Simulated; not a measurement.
# Charge state 0 of Li_La in LiLaO2 (P2_1/c), part 3 of 3

How does the lattice of LiLaO2 (P2_1/c) respond to Li_La at charge 0, and which states lie at the filling edge? The model is a cell of 64 host atoms with 1 La taken out and 1 Li put in.

Plane-wave PAW DFT, PBEsol; relaxation and single points of a defect supercell.

So far: The starting structure; Relaxing the atoms, PBEsol; Single point.

### 4. A variation

Level of this step: plane-wave PAW DFT, PBEsol; relaxation of a defect supercell at fixed charge, one choice changed.

The first relaxation is repeated from undisplaced atoms, with a change in its input.

Contents of q0_M2.try0/input.yaml:

```yaml
crystal:
  lattice:
    - [-7.10172383, 6.15869257, 5.67639954]
    - [4.55785073, -6.15869257, 5.72242795]
    - [7.10172383, 6.15869257, -5.67639954]
  atoms:
    - { symbol: Li, position: [0.33570452, 0.3238903, 0.34722589] }
    - { symbol: Li, position: [0.33570452, 0.8238903, 0.84722589] }
[... 4 atom lines left out ...]
    - { symbol: Li, position: [0.52333559, 0.4261097, 0.76181421] }
[... 1 atom line left out ...]
    - { symbol: Li, position: [0.16429548, 0.1761097, 0.65277411] }
[... 7 atom lines left out ...]
    - { symbol: Li, position: [0.31346854, 0.49787746, 0.61403179] }
[... 16 atom lines left out ...]
    - { symbol: O, position: [0.12729314, 0.55250471, 0.66469353] }
[... 5 atom lines left out ...]
    - { symbol: O, position: [0.61218881, 0.69749529, 0.82478842] }
    - { symbol: O, position: [0.37270686, 0.44749529, 0.83530647] }
[... 4 atom lines left out ...]
    - { symbol: O, position: [0.38781119, 0.80250471, 0.67521158] }
[... 2 atom lines left out ...]
    - { symbol: O, position: [0.08328271, 0.18499896, 0.47130777] }
[... 7 atom lines left out ...]
    - { symbol: O, position: [0.41671729, 0.31500104, 0.52869223] }
[... 3 atom lines left out ...]
    - { symbol: O, position: [0.21369119, 0.43499896, 0.35171625] }
[... 2 atom lines left out ...]
    - { symbol: O, position: [0.71369119, 0.93499896, 0.35171625] }
  host:
    repeats: [1, 1, 1]
    atoms:
      - { symbol: Li, position: [0.33570452, 0.3238903, 0.34722589] }
      - { symbol: Li, position: [0.33570452, 0.8238903, 0.84722589] }
      # ... 62 more atoms of the perfect host
basis:
  ecutwfc: 420
  xc_grid: 2
hamiltonian:
  xc: pbesol
kpoints:
  mp_grid: { grid: [1, 1, 1], shift: [0.25, 0.25, 0.25] }
magnetization:
  spin_polarized: true
  initial_magnetization: 2
  spin_locking: { lock_magnetization: hard }
scf:
  occupations: { method: fermi_dirac, width: 0.01 }
  max_iter: 100
output:
  forces: true
  charged_corrections:
    epsilon: [4.5, 4.58, 4.51]
    static_epsilon: [[20.94, 0.0, 1.74], [0.0, 19.87, 0.0], [1.74, 0.0, 23.55]]
    defect_position: [0.313469, 0.497877, 0.614032]
relax:
  f_tol: 0.02
  max_steps: 40
  escape_saddle: false
```

Started as:

```console
$ dft run input.yaml --threads 4 --pin off --max-ram 7536MiB --backend cpu --events-out ev --progress --plain --runs-dir out
```

Numbers of over 12 decimals in the logs are rounded to 6 here.

What it wrote:

```text
[...]
Warning: where an SCF of this run starts from atoms to list the orders of its open shells, La (sites 17, 18, 19, 20, 21, 22, 23, 24, 25, 26, 27, 28, 29, 30, 31, from 0) starts with 0.13 μB on its 4f shell, in the place of the 0.03 μB that the deck gives it: [...]
[...]
Crystal: 64 atoms, lattice volume = 819.245 Å³
Basis set: ecut = 420 eV, 16015 PW (Γ), exchange–correlation on 150×128×150 points (8 copies of the dense FFT grid, shifted against one another)
Bands: 269, of which v1, the nominal top of the filled ones, is band 204 counted from 1 (203 counted from 0)
Symmetry: 1 space group operations
[...]
k-points: 1
[...]
Starting moments: Σ|m| = 2 μB on 64 of 64 sites
[...]
SCF iter   1: F=—  HF=-113890.400669 eV  |F-HF|=—  |Δ(HF+E_count)|=         —  Δρ=4.75e-2 (↑3.94e-2 ↓4.75e-2)  dr2=8.16e1  dr2_m=4.52e-1  M=2.000 μB ∫|m|=2.028 μB  β_m=0.30  ethr=3.10e-3  ⟨swp⟩=5.0  Hψ=2160  notcnv=0
[...]
SCF iter  16: F=-113909.795201 eV  HF=-113909.795201 eV  |F-HF|=5.74e-7  |Δ(HF+E_count)|=   2.16e-8  Δρ=7.57e-6 (↑1.26e-6 ↓7.57e-6)  dr2=6.94e-7  dr2_m=1.05e-7  M=2.000 μB ∫|m|=2.225 μB  ethr=2.58e-10  ⟨swp⟩=2.5  Hψ=875  notcnv=0
SCF 1 converged in 16 iterations: F = -113909.795201 eV  dr2 = 6.94e-7
[...]
relax step   1: F+E_penalty+E_count = -113909.79520081 eV  Δ(F+E_penalty+E_count) = +0.000e0 eV  max|allowed force component| = 9.380e-1 eV/Å  Δτ_max = 0.0000 Å  (16 SCF iters, dr2 threshold 1.00e-5 eV, accepted)
[...]
relax step   2: F+E_penalty+E_count = -113909.88859897 eV  Δ(F+E_penalty+E_count) = -9.340e-2 eV  max|allowed force component| = 1.254e0 eV/Å  Δτ_max = 0.1946 Å  (9 SCF iters, dr2 threshold 5.50e-5 eV, accepted)
[...]
relax step   5: F+E_penalty+E_count = -113910.63368942 eV  Δ(F+E_penalty+E_count) = -1.138e-1 eV  max|allowed force component| = 1.559e-1 eV/Å  Δτ_max = 0.1955 Å  (9 SCF iters, dr2 threshold 1.08e-5 eV, accepted)
[...]
relax step  10: F+E_penalty+E_count = -113910.78493306 eV  Δ(F+E_penalty+E_count) = -4.316e-3 eV  max|allowed force component| = 3.978e-2 eV/Å  Δτ_max = 0.0247 Å  (8 SCF iters, dr2 threshold 5.65e-6 eV, accepted)
[...]
relax step  11: F+E_penalty+E_count = -113910.78559764 eV  Δ(F+E_penalty+E_count) = -6.646e-4 eV  max|allowed force component| = 8.268e-3 eV/Å  Δτ_max = 0.0080 Å  (8 SCF iters, accepted)
NSCF: frozen V_eff on 1 k-points
[...]
SCF converged after 8 iterations
[...]
Magnetization: 2.0000 μB (205.0000 up, 203.0000 down)
Absolute magnetization: 2.2538 μB (∫|ρ↑−ρ↓|, with the PAW one-centre terms)
[...]
Per-site moments (μB) at R_I (Å): [(-0.000208852, 0.765907), (-0.000411963, 0.796257), (-0.00038594, 0.784995), [... 61 left out ...]
Free energy (F): -113910.785598 eV
[...]
Internal energy: -113910.784118 eV  (E = F + TS)
E sigma→0 (E₀):  -113910.784858 eV
Entropy (-TS):   -0.001479 eV (-0.023 meV/atom)
Fermi energy:    8.005479 (↑ 10.062721, ↓ 8.005311) eV
[...]
--- Forces (eV/Å), atoms counted from 1 ---
  atom   1  Li    -0.00065291     0.00423864    -0.00108972
  atom   2  Li    -0.00090126    -0.00014379     0.00132716
  [... 4 atoms left out ...]
  atom   7  Li    -0.00437658    -0.00169862    -0.00019124
  [... 9 atoms left out ...]
  atom  17  Li    -0.00331714     0.00198836    -0.00047571
  [... 16 atoms left out ...]
  atom  34  O      0.00206611    -0.00087897     0.00055707
  [... 5 atoms left out ...]
  atom  40  O      0.00329742     0.00142472    -0.00064575
  atom  41  O     -0.00029549    -0.00001575     0.00069831
  [... 4 atoms left out ...]
  atom  46  O     -0.00384607    -0.00272398    -0.00013003
  [... 2 atoms left out ...]
  atom  49  O      0.00469834    -0.00490586    -0.00228190
  [... 7 atoms left out ...]
  atom  57  O     -0.00206442     0.00126293    -0.00188291
  [... 3 atoms left out ...]
  atom  61  O      0.00186133    -0.00123720     0.00169794
[...]
max |Σ_I F_I| component: 2.69e-5 eV/Å
--- Band table (eV) ---
[...]
--- Relaxed structure (11 steps of the walk, 11 accepted, 0 SCFs on fresh bases) ---
  F+E_penalty+E_count = -113910.78559764 eV   max|allowed force component| = 8.268e-3 eV/Å
  atoms:
    - { symbol: Li, position: [0.335102, 0.327880, 0.345865] }
    - { symbol: Li, position: [0.335258, 0.801562, 0.834300] }
[...]
- { symbol: Li, position: [0.505169, 0.442343, 0.752331] }
[...]
- { symbol: Li, position: [0.257428, 0.406147, 0.525506] }
[...]
- { symbol: O, position: [0.112292, 0.562248, 0.670462] }
[...]
- { symbol: O, position: [0.632610, 0.711255, 0.841853] }
    - { symbol: O, position: [0.382515, 0.450772, 0.852991] }
[...]
- { symbol: O, position: [0.389729, 0.822488, 0.682331] }
    [... 2 atoms left out ...]
    - { symbol: O, position: [0.084313, 0.183820, 0.467623] }
    [... 7 atoms left out ...]
    - { symbol: O, position: [0.423391, 0.329180, 0.527229] }
    [... 3 atoms left out ...]
    - { symbol: O, position: [0.205632, 0.427997, 0.345073] }
    [... 3 atoms left out ...]
```

Wall time 5.4 min (4 threads of Arm Neoverse V2, shared host); peak memory 2.5 GiB.

The change under test: symmetric start. Keys that steer the run, such as step limits, occupations and the start, can differ too, as the input shows.

Relaxation path:

```tsv
step	energy less that of the first step (eV)	largest force component (eV/Å)
1	0.0000	0.9380
2	-0.0934	1.2543
3	-0.6004	0.4090
4	-0.7247	0.3193
5	-0.8385	0.1559
6	-0.9069	0.1338
7	-0.9482	0.1058
8	-0.9701	0.1168
9	-0.9854	0.0937
10	-0.9897	0.0398
11	-0.9904	0.0083
```

The atoms that moved most (Å):

```tsv
atom	dx	dy	dz	length
Li17	-0.649	-0.325	-0.341	0.802
Li12	-0.077	-0.103	-0.663	0.676
Li7	0.136	-0.270	0.044	0.306
O34	0.192	-0.117	-0.062	0.233
Li2	-0.190	0.055	-0.057	0.206
Li9	0.016	0.000	0.196	0.196
O40	0.039	0.146	0.098	0.180
Li5	-0.035	0.014	-0.171	0.176
```

With the change (symmetric start) the relaxation ends 0.000 eV below the first, level with it.

From the caveats of place-levels on the PBEsol run of this state at a 2×2×2 shifted mesh, each cut to its opening words:

- charge 0 (2 μB): a band-filling correction moves a carrier to the host's band edge, which changes its energy by -0.024 eV
- charge 0 (2 μB): its displacements don't fall off away from the defect: farther atoms stand 0.039 Å off the host's places
- charge 0 (2 μB): its moments are held at its close (magnetization.spin_locking), by a field of 0.019 eV a Bohr magneton, and its energy and levels are of the state that this [...]

The relaxation ends 15 meV an atom lower, with a largest force component of 0.0083 eV/Å.

### 5. Outcome

```
charge                                                                 : 0
total moment                                                           : 2.00 μB, locked in the input
energy gained in the first finished relaxation of this state as set up : 1.63 eV, from the randomly displaced start
largest displacement from the ideal sites                              : 0.80 Å
neighbours of Li17                                                     : O 1.94, O 1.96, O 2.19, Li 2.41, Li 2.72, Li 2.82 Å
move of Li17 off its site                                              : 0.80 Å
states at the filling edge                                             : filled in part
largest moment in an atom's sphere                                     : 0.13 μB on O46
```

At charge 0 the cell relaxes by 1.63 eV from its start (a figure that depends in part on that start) in its first finished relaxation; after the last one (PBEsol) atoms stand up to 0.80 Å from the ideal sites. place-levels (PBEsol) holds charge 0 at 2 μB (lowest) and 0 μB (0.01 eV over the lowest), and puts (0/−1) at 0.00 eV (with band filling) above the valence top, with a gap of 3.74 eV. The energy fell by 1.633 eV from the randomly displaced start; against the sites as typed, Li17 ends farthest off, by 0.80 Å, once the mean shift is taken out. Li17 ends 0.80 Å from where it was put, so the defect's name tells the start alone. Under PBEsol at a 2×2×2 shifted mesh, some levels at the filling edge are filled in part, under a smearing of 0.01 eV. Under PBEsol at a 2×2×2 shifted mesh, the place-levels run that reads this state adds a band-filling term of -0.02 eV, which it does where it finds carriers beyond a band edge of the host. Under PBEsol the spin or a carrier reads as spread out; as far as it is, those hyperfine couplings shrink as the cell grows and aren't those of a centre alone. With the change (symmetric start) the relaxation ends 0.000 eV below the first, level with it. What this leaves open: PBEsol makes the gap too small and tends to spread out bound carriers; spin–orbit coupling, which can matter with heavy atoms, is left out.

[Logs are printed without paths, hosts, clocks, repeated set-up lines and the standing remarks that a program may print on its own settings, such as how far it seeks lower states.]

[Hosts, paths, dates, database ids (printed as entryN), source tags and the programs' standing remarks are cut or masked in the printed files.]

[A defect's name tells the site on which it was built; relaxed atoms can leave that site.]

[For some hosts the program warned that the k-mesh of the response run may be too coarse for force constants and the static dielectric constant; such warnings are not shown here.]
